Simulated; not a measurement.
## Collinear magnetic orders of NaGdSe2

Aim: find out whether NaGdSe2 carries moments, and which collinear order costs least.

Method: LDA with U = 6 eV on Gd f; plane-wave spin-polarised DFT, collinear, default PAW files, self-consistent single point.

In doubt: couplings from runs with rigid moments are approximate, which bears on exchange couplings and what follows from them.

### Step 1. Set-up

Symmetry: R-3m, No. 166, trigonal system. The conventional cell has a = 4.171 Å, b = 4.171 Å, c = 20.737 Å, α = 90.00°, β = 90.00°, γ = 120.00°. Na has 6 Se at 3.03 Å nearest. Gd has 6 Se at 2.90 Å nearest. Nearest to Se lie 3 Gd at 2.90 Å and 3 Na at 3.03 Å. Farther neighbours and most contacts between anions are not listed.

### Step 2. Start 1: ferro +

The first start has every moment pointing the same way.

Contents of input.yaml:

```yaml
crystal:
  lattice:
    - [2.0853537864, 1.20397957, 6.9123453563]
    - [-2.0853537864, 1.20397957, 6.9123453563]
    - [0.0, -2.4079591399, 6.9123453563]
  atoms:
    - { symbol: Na, position: [0.5, 0.5, 0.5] }
    - { symbol: Gd, position: [0.0, 0.0, 0.0], spin: 7.0 }
    - { symbol: Se, position: [0.74453381, 0.74453381, 0.74453381] }
    - { symbol: Se, position: [0.25546619, 0.25546619, 0.25546619] }
magnetization:
  spin_polarized: true
kpoints:
  mp_grid: { grid: [8, 8, 8] }
hamiltonian:
  xc: lda
  hubbard: { sites: [{ species: Gd, l: f, u_eff: 6.0 }] }
scf:
  occupations: { method: fermi_dirac, width: 0.1 }
checkpoint:
  write: ground.run
  compress: false
  write_wavefunctions: false
  write_every: 100000
```

Launch:

```
$ dft run input.yaml --threads 2 --pin off --max-ram 5120MiB --backend cpu --events-out ev --progress --plain --runs-dir out
```

Numbers of over 12 decimals in the logs are rounded to 6 here.

The log of the run:

```text
basis.fft_grid_basis auto: the FFT boxes are laid along the combinations [[1, 0, -1], [0, 1, -1], [0, 0, 1]] of the cell's own vectors, 4.171, 4.171 and 7.320 Å long. The dense box has 30×30×50 points. Along the cell's own vectors, as sized, it would have 50×50×50, 2.78 times as many. Of the 12 symmetry operations that the crystal satisfies within crystal.symmetry.tolerance (time reversal apart; of a slab, those that [...]
Na: projections on atomic orbitals take those of the free atom [He] 2s2 2p6 3s1, of charge +0.00 (hamiltonian.pseudopotentials.projection_atoms); the dataset's partial waves leave at most 1.8e-8 of an orbital's norm unspanned inside its sphere
Gd: projections on atomic orbitals take those of the free atom [Kr 4d10] 4f7 5s2 5p6 5d1 6s2, of charge +0.00 (hamiltonian.pseudopotentials.projection_atoms); the dataset's partial waves leave at most 2.5e-4 of an orbital's norm unspanned inside its sphere
Se: projections on atomic orbitals take those of the free atom [Ar] 3d10 4s2 4p4, of charge +0.00 (hamiltonian.pseudopotentials.projection_atoms); the dataset's partial waves leave at most 2.3e-6 of an orbital's norm unspanned inside its sphere
Engine: dft, aarch64-unknown-linux-gnu
Pseudopotentials: kind: paw
Pseudopotential: Na, paw, valence charge 9, recommended cutoff 420 eV (normal), Na.paw
Pseudopotential: Gd, paw, valence charge 18, recommended cutoff 420 eV (normal), Gd.paw
Pseudopotential: Se, paw, valence charge 16, recommended cutoff 420 eV (normal), Se.paw
Functional definition: SPW92
  exchange = slater_x
  correlation = pw_c
Crystal: 4 atoms, lattice volume = 104.130 Å³
Basis set: ecut = 420 eV, 2015 PW (Γ), FFT grids on a1−a3, a2−a3, a3
Bands: 40, of which v1, the nominal top of the filled ones, is band 30 counted from 1 (29 counted from 0)
Symmetry: 12 space group operations
Space group: R-3m (ITA 166), of the structure as read, at distance tolerance 4.7e-5 Å
Magnetic group: BNS 166.97 (UNI 1327), of the structure as read, at distance tolerance 4.7e-5 Å
k-points: 65 of 512
Non-local potential: Na, projectors of the file, l = 0: 3, l = 1: 2, l = 2: 1
Non-local potential: Gd, projectors of the file, l = 0: 3, l = 1: 2, l = 2: 2, l = 3: 3
Non-local potential: Se, projectors of the file, l = 0: 2, l = 1: 2, l = 2: 3, l = 3: 1
PAW form: soft (Blöchl's): semilocal exchange-correlation on the pseudo side does not see the compensation charge
PAW frozen core: Na, regenerated for the run's functional, and the local potential with it (the file was generated under x = pbe(κ = 0.804, μ = 0.219515), c = pbe(β = 0.066725))
PAW frozen core: Gd, regenerated for the run's functional, and the local potential with it (the file was generated under x = pbe(κ = 0.804, μ = 0.219515), c = pbe(β = 0.066725))
PAW frozen core: Se, regenerated for the run's functional, and the local potential with it (the file was generated under x = pbe(κ = 0.804, μ = 0.219515), c = pbe(β = 0.066725))
PAW one-centre angular grid: Na, 110 points (default); XC on 64 Gauss nodes
PAW one-centre angular grid: Gd, 590 points (default); XC on 64 Gauss nodes
PAW one-centre angular grid: Se, 590 points (default); XC on 64 Gauss nodes
Initial density: superposition of atomic densities (chi_scale 0.1, normalization cell, long waves kept (reshape's long-wave potential 0.02 eV rms))
Starting moments: Σ|m| = 7 μB on 1 of 4 sites
Initial wavefunctions: pseudopotential atomic-orbital guess
Functional: x = slater, c = lda
SCF iter   1: F=—  HF=-21368.488243 eV  |F-HF|=—  |Δ(HF+E_count)|=         —  Δρ=4.06e-2 (↑4.06e-2 ↓2.93e-2)  dr2=1.02e1  dr2_m=1.40e-1  M=6.865 μB ∫|m|=7.013 μB  β_m=0.30  ethr=3.10e-3  ⟨swp⟩=5.9  Hψ=22252  notcnv=0
Mixer restart at iter 1: flushing history
preconditioner: auto → Kerker (q_TF=auto, 2.482 Å⁻¹)  [metal: Δε(μ)=0.120 eV  Ē_g=8.742 eV  σ=0.100 eV  W_gap=0.29  n_scr=28 (ndim 8)  ℏωp=17.5 eV  f_vac=0.001  D(μ)=1.10/eV (n_scr^D=2)]
spin=Collinear: Kerker preconditioning applied to the charge; magnetization (m = ρ↑ − ρ↓) channel mixes plain (no charge-response kernel on spin).
SCF iter   2: F=—  HF=-21366.930880 eV  |F-HF|=—  |Δ(HF+E_count)|=    1.56e0  Δρ=2.48e-2 (↑2.48e-2 ↓2.02e-2)  dr2=3.54e0  dr2_m=1.16e-1  M=6.967 μB ∫|m|=7.021 μB  β_m=0.46  ethr=3.10e-3  ⟨swp⟩=3.2  Hψ=9828  notcnv=0  defer=84
preconditioner: auto → Resta (q_TF=auto, 2.482 Å⁻¹)  ε∞=4.8  [insulator: Δε(μ)=0.521 eV  Ē_g=8.982 eV  σ=0.100 eV  W_gap=0.61  n_scr=28 (ndim 8)  ℏωp=17.5 eV  f_vac=0.001  D(μ)=0.32/eV (n_scr^D=0)  ε∞_Penn≈4.8]
spin=Collinear: Resta preconditioning applied to the charge; magnetization (m = ρ↑ − ρ↓) channel mixes plain (no charge-response kernel on spin).
SCF iter   3: F=—  HF=-21366.219243 eV  |F-HF|=—  |Δ(HF+E_count)|=   7.12e-1  Δρ=1.11e-2 (↑9.80e-3 ↓1.11e-2)  dr2=2.75e-1  dr2_m=5.72e-2  M=6.999 μB ∫|m|=7.078 μB  β_m=0.57  ethr=3.10e-3  ⟨swp⟩=2.9  Hψ=9591  notcnv=0  defer=85
SCF iter   4: F=—  HF=-21366.453707 eV  |F-HF|=—  |Δ(HF+E_count)|=   2.34e-1  Δρ=5.96e-3 (↑2.08e-3 ↓5.96e-3)  dr2=3.61e-2  dr2_m=8.93e-3  M=7.000 μB ∫|m|=7.160 μB  β_m=0.78  ethr=4.67e-4  ⟨swp⟩=2.6  Hψ=9808  notcnv=0  defer=158
SCF iter   5: F=—  HF=-21366.544532 eV  |F-HF|=—  |Δ(HF+E_count)|=   9.08e-2  Δρ=1.09e-3 (↑8.50e-4 ↓1.09e-3)  dr2=4.04e-3  dr2_m=1.99e-4  M=7.000 μB ∫|m|=7.202 μB  β_m=0.69  ethr=6.11e-5  ⟨swp⟩=2.0  Hψ=10110  notcnv=0  defer=158
SCF iter   6: F=—  HF=-21366.539370 eV  |F-HF|=—  |Δ(HF+E_count)|=   5.16e-3  Δρ=3.66e-4 (↑3.66e-4 ↓3.28e-4)  dr2=4.91e-4  dr2_m=2.95e-6  M=7.000 μB ∫|m|=7.208 μB  β_m=0.77  ethr=6.85e-6  ⟨swp⟩=2.0  Hψ=10178  notcnv=0  defer=140
SCF iter   7: F=—  HF=-21366.539461 eV  |F-HF|=—  |Δ(HF+E_count)|=   9.14e-5  Δρ=1.22e-4 (↑1.07e-4 ↓1.22e-4)  dr2=8.36e-5  dr2_m=1.73e-6  M=7.000 μB ∫|m|=7.208 μB  β_m=0.89  ethr=8.32e-7  ⟨swp⟩=2.0  Hψ=7005  notcnv=0  defer=140
SCF iter   8: F=—  HF=-21366.539469 eV  |F-HF|=—  |Δ(HF+E_count)|=   8.11e-6  Δρ=5.07e-5 (↑4.50e-5 ↓5.07e-5)  dr2=8.26e-6  dr2_m=4.70e-8  M=7.000 μB ∫|m|=7.209 μB  β_m=0.87  ethr=1.42e-7  ⟨swp⟩=2.0  Hψ=8921  notcnv=0  defer=140
SCF iter   9: F=—  HF=-21366.539468 eV  |F-HF|=—  |Δ(HF+E_count)|=   1.14e-6  Δρ=1.73e-5 (↑1.00e-5 ↓1.73e-5)  dr2=6.54e-7  dr2_m=9.17e-8  M=7.000 μB ∫|m|=7.209 μB  β_m=0.93  ethr=1.40e-8  ⟨swp⟩=2.0  Hψ=8397  notcnv=0  defer=140
SCF iter  10: F=—  HF=-21366.539468 eV  |F-HF|=—  |Δ(HF+E_count)|=   2.53e-7  Δρ=4.64e-6 (↑3.84e-6 ↓4.64e-6)  dr2=6.33e-8  dr2_m=1.96e-9  M=7.000 μB ∫|m|=7.208 μB  β_m=0.95  ethr=1.11e-9  ⟨swp⟩=2.0  Hψ=8942  notcnv=0  defer=140
SCF iter  11: F=-21366.539468 eV  HF=-21366.539468 eV  |F-HF|=2.18e-11  |Δ(HF+E_count)|=   1.60e-8  Δρ=8.34e-7 (↑5.50e-7 ↓8.34e-7)  dr2=2.11e-9  dr2_m=9.49e-11  M=7.000 μB ∫|m|=7.208 μB  ethr=1.07e-10  ⟨swp⟩=1.3  Hψ=14895  notcnv=0
SCF 1 converged in 11 iterations: F = -21366.539468 eV  dr2 = 2.11e-9
  greatest PAW one-centre occupation: 1.000 electrons in one spin orbital (limit 2), on the Se atom at site 3 (counted from 0), in its partial waves of l = 2
SCF converged after 11 iterations
Magnetization: 7.0000 μB (33.0000 up, 26.0000 down)
Absolute magnetization: 7.2041 μB (∫|ρ↑−ρ↓|, with the PAW one-centre terms)
Spin contamination: 0.0118 ħ² per cell (⟨S²⟩ above its minimum at these occupations)
Per-site moments (μB) at R_I (Å): [(-0.00391588, 1.250437), (7.003436, 1.195939), (-0.037817, 1.195939), (-0.037817, 1.195939)]
Free energy (F): -21366.539468 eV
Harris-Foulkes:  -21366.539468 eV  (|F-HF|=2.18e-11)
Internal energy: -21366.539419 eV  (E = F + TS)
E sigma→0 (E₀):  -21366.539444 eV
Entropy (-TS):   -0.000050 eV (-0.012 meV/atom)
Fermi energy:    8.006229 eV
--- Per-component energies (eV) ---
  E_band       = -1066.360149
  E_kinetic    = 764.887191
  E_local      = -8629.943174  (includes V_loc(G=0)·N_el)
  E_nonlocal   = -770.485037
  E_hartree    = 3905.436387
  E_xc         = -479.075044
  E_vxc        = -502.207502  (∫ρ·V_xc dr)
  E_hubbard    = 0.114769  (on-site DFT+U / exact-exchange correction)
  E_vhub       = -20.872101  (the Hubbard potential's part of the band-sum identity)
  E_paw        = -10142.136481  (= ΣΔE_a)
  E_vpaw       = 281.390438  (= ΣTr[D̂ρ^β])
  E_aug_tail   = -0.001226  (compensation charges beyond the density's cutoff)
  E_ewald      = -6021.191451
  E_core_change = 5.854648  (= ΣΔE_core)
  E_smearing   = -0.000050  (= −TS)
  E_closure    = -0.000000  (closes the sum)
  Σ components = -21366.539468   (vs F -21366.539468, Δ=0.00e0)
Occupation matrices written to <dir>
```

Elapsed: 18 s, on 2 threads of Arm Neoverse V1, shared host; peak memory 0.77 GiB; 35 s of CPU time.

The column dr2 measures how far the density is from self-consistency, as an energy; F and HF (Harris–Foulkes) agree once it is small.

Site moment by atom:

```tsv
atom	site moment (μB)
Na1	0.00
Gd2	7.00
Se3	-0.04
Se4	-0.04
```

The run ends ferromagnetic, with moments up to 7.00 μB.

### Step 3. Order 2, typed as antiferro q=(0,0,1/2) +−

Wavevectors q are in fractions of the reciprocal vectors of the first cell as typed.

Now an order with opposed moments, at the same cutoff and smearing.

The cell is doubled to 8 atoms to hold this order.

input.yaml, the sections that differ from step 2:

```yaml
crystal:
  lattice:
    - [2.0853537864, 1.20397957, 6.9123453563]
    - [-2.0853537864, 1.20397957, 6.9123453563]
    - [0.0, -4.8159182798, 13.8246907126]
  atoms:
    - { symbol: Na, position: [0.5, 0.5, 0.25] }
    - { symbol: Na, position: [0.5, 0.5, 0.75] }
    - { symbol: Gd, position: [0.0, 0.0, 0.0], spin: 7.0 }
    - { symbol: Gd, position: [0.0, 0.0, 0.5], spin: -7.0 }
    - { symbol: Se, position: [0.74453381, 0.74453381, 0.372266905] }
    - { symbol: Se, position: [0.74453381, 0.74453381, 0.872266905] }
    - { symbol: Se, position: [0.25546619, 0.25546619, 0.127733095] }
    - { symbol: Se, position: [0.25546619, 0.25546619, 0.627733095] }
kpoints:
  mp_grid: { grid: [8, 8, 4] }
output:
  write_density: true
  write_potential: true
  elf: true
  volumetric_format: npy
# magnetization, hamiltonian, scf, checkpoint: as in step 2
```

The log of the run:

```text
[...]
Crystal: 8 atoms, lattice volume = 208.260 Å³
Basis set: ecut = 420 eV, 4047 PW (Γ), FFT grids on a1−a2, a2, −a1−a2+a3
Bands: 80, of which v1, the nominal top of the filled ones, is band 59 counted from 1 (58 counted from 0)
Symmetry: 4 space group operations
[...]
k-points: 78 of 256
[...]
Starting moments: Σ|m| = 14 μB on 2 of 8 sites
Starting magnetic order: antiferromagnet; a translation exchanges its spin sublattices: spin-degenerate at every k-point
[...]
SCF iter   1: F=—  HF=-42736.994399 eV  |F-HF|=—  |Δ(HF+E_count)|=         —  Δρ=3.54e-2 (↑3.54e-2 ↓3.54e-2)  dr2=2.04e1  dr2_m=2.81e-1  M=0.000 μB ∫|m|=13.973 μB  β_m=0.30  ethr=3.10e-3  ⟨swp⟩=5.9  Hψ=25445  notcnv=0  defer=51
[...]
SCF iter  11: F=-42733.080406 eV  HF=-42733.080406 eV  |F-HF|=5.38e-9  |Δ(HF+E_count)|=   1.17e-7  Δρ=9.71e-7 (↑9.71e-7 ↓9.71e-7)  dr2=7.42e-9  dr2_m=2.16e-11  M=0.000 μB ∫|m|=14.331 μB  ethr=7.60e-11  ⟨swp⟩=4.3  Hψ=19156  notcnv=0
SCF 1 converged in 11 iterations: F = -42733.080406 eV  dr2 = 7.42e-9
[...]
SCF converged after 11 iterations
Magnetization: 0.0000 μB (59.0000 up, 59.0000 down)
Absolute magnetization: 14.3302 μB (∫|ρ↑−ρ↓|, with the PAW one-centre terms)
[...]
Per-site moments (μB) at R_I (Å): [(1.9941864636637103e-16, 1.250437), (-1.9978543021912463e-16, 1.250437), (7.005703, 1.195939), (-7.005703, 1.195939), (0.012004, 1.195939), (-0.012004, 1.195939), (-0.012004, 1.195939), (0.012004, 1.195939)]
Free energy (F): -42733.080406 eV
[...]
Internal energy: -42733.080349 eV  (E = F + TS)
E sigma→0 (E₀):  -42733.080377 eV
Entropy (-TS):   -0.000057 eV (-0.007 meV/atom)
Fermi energy:    8.049843 eV
[...]
--- Band table (eV; the first three rows and the last of 156) ---
  k-point 0 ↑: bands = [... 55 lower, 6.5063, 7.0514, 7.1692, 7.1708, 9.2861, 10.0265, 10.1158, 10.1316, ... 17 higher]
  k-point 1 ↑: bands = [... 55 lower, 6.4195, 6.5186, 6.9748, 7.0682, 9.3323, 10.0546, 10.2584, 10.4248, ... 17 higher]
  k-point 2 ↑: bands = [... 55 lower, 6.6074, 6.7067, 6.7102, 6.7918, 9.3959, 9.9652, 10.4293, 10.4612, ... 17 higher]
  k-point 77 ↓: bands = [... 55 lower, 6.4871, 6.5708, 6.5857, 6.6060, 9.1755, 9.7014, 10.3802, 10.4390, ... 17 higher]
Occupation matrices written to <dir>
```

Elapsed: 84 s, on 2 threads; peak memory 2 GiB; 2.8 min of CPU time.

Site moment by atom:

```tsv
atom	site moment (μB)
Na1	0.00
Na2	0.00
Gd3	7.01
Gd4	-7.01
Se5	0.01
Se6	-0.01
Se7	-0.01
Se8	0.01
```

The run ends antiferromagnetic, with moments up to 7.01 μB, 0.184 meV an atom below the first run in free energy.

### Step 4. Ranking

Lowest of the starts tried; no proof of the ground state. Ranking, by row:

```tsv
typed order	final state	order kept	energy over the lowest (meV an atom)	energy (meV a magnetic atom)	largest moment (μB)	net moment (μB a cell)	atoms
antiferro q=(0,0,1/2) +-	antiferromagnetic	yes	0	0	7.006	0	8
ferro +	ferromagnetic	yes	0.184	0.734	7.003	7	4
```

### Step 5. Summary of results

```
lowest state found                : antiferromagnetic (typed antiferro q=(0,0,1/2) +−)
largest site moment in that state : 7.01 μB
net moment a cell in that state   : 0 μB
next state                        : ferromagnetic, 0.734 meV a magnetic atom higher
```

Of the runs that finished, the antiferromagnetic state from the start «antiferro q=(0,0,1/2) +−» lies lowest, with moments up to 7.01 μB, 0.73 meV a magnetic atom below the next, a ferromagnetic state. The two lowest states lie so close that the mesh, the functional or spin–orbit coupling could swap them. The moments on Gd change by no more than 1 % between the orders, so they keep their size. A coupling run on the lowest state with moments reads a negative rotation (-0.24 meV a cell at q = (0.00, 0.30, 0.40) of its cell, a point of a coarse mesh), so another order, collinear or not, may lie lower; for orders in the ranking the self-consistent energies outweigh this reading.

Caveats: Only 2 distinct end states were reached, which is no proof of the ground state: further patterns and wavevectors are not in the ranking. The cell is a computed entry of a database, at its computed volume; whether it is the phase that this substance takes at low temperature was not checked, so the results belong to this structure alone. The 4f shell is half filled, so it carries no orbital moment to first order.

[Logs and program files are shortened in this print: banners, set-up blocks, solver, clock and traceback lines can be left out without a mark of their own.]

[Logs are printed without paths, hosts, clocks, repeated set-up lines and the standing remarks that a program may print on its own settings, such as how far it seeks lower states.]

[Hosts, paths, dates, database ids (printed as entryN), source tags and the programs' standing remarks are cut or masked in the printed files.]

[Where a cell is said to come from a database of computed structures, the database is the Materials Project.]
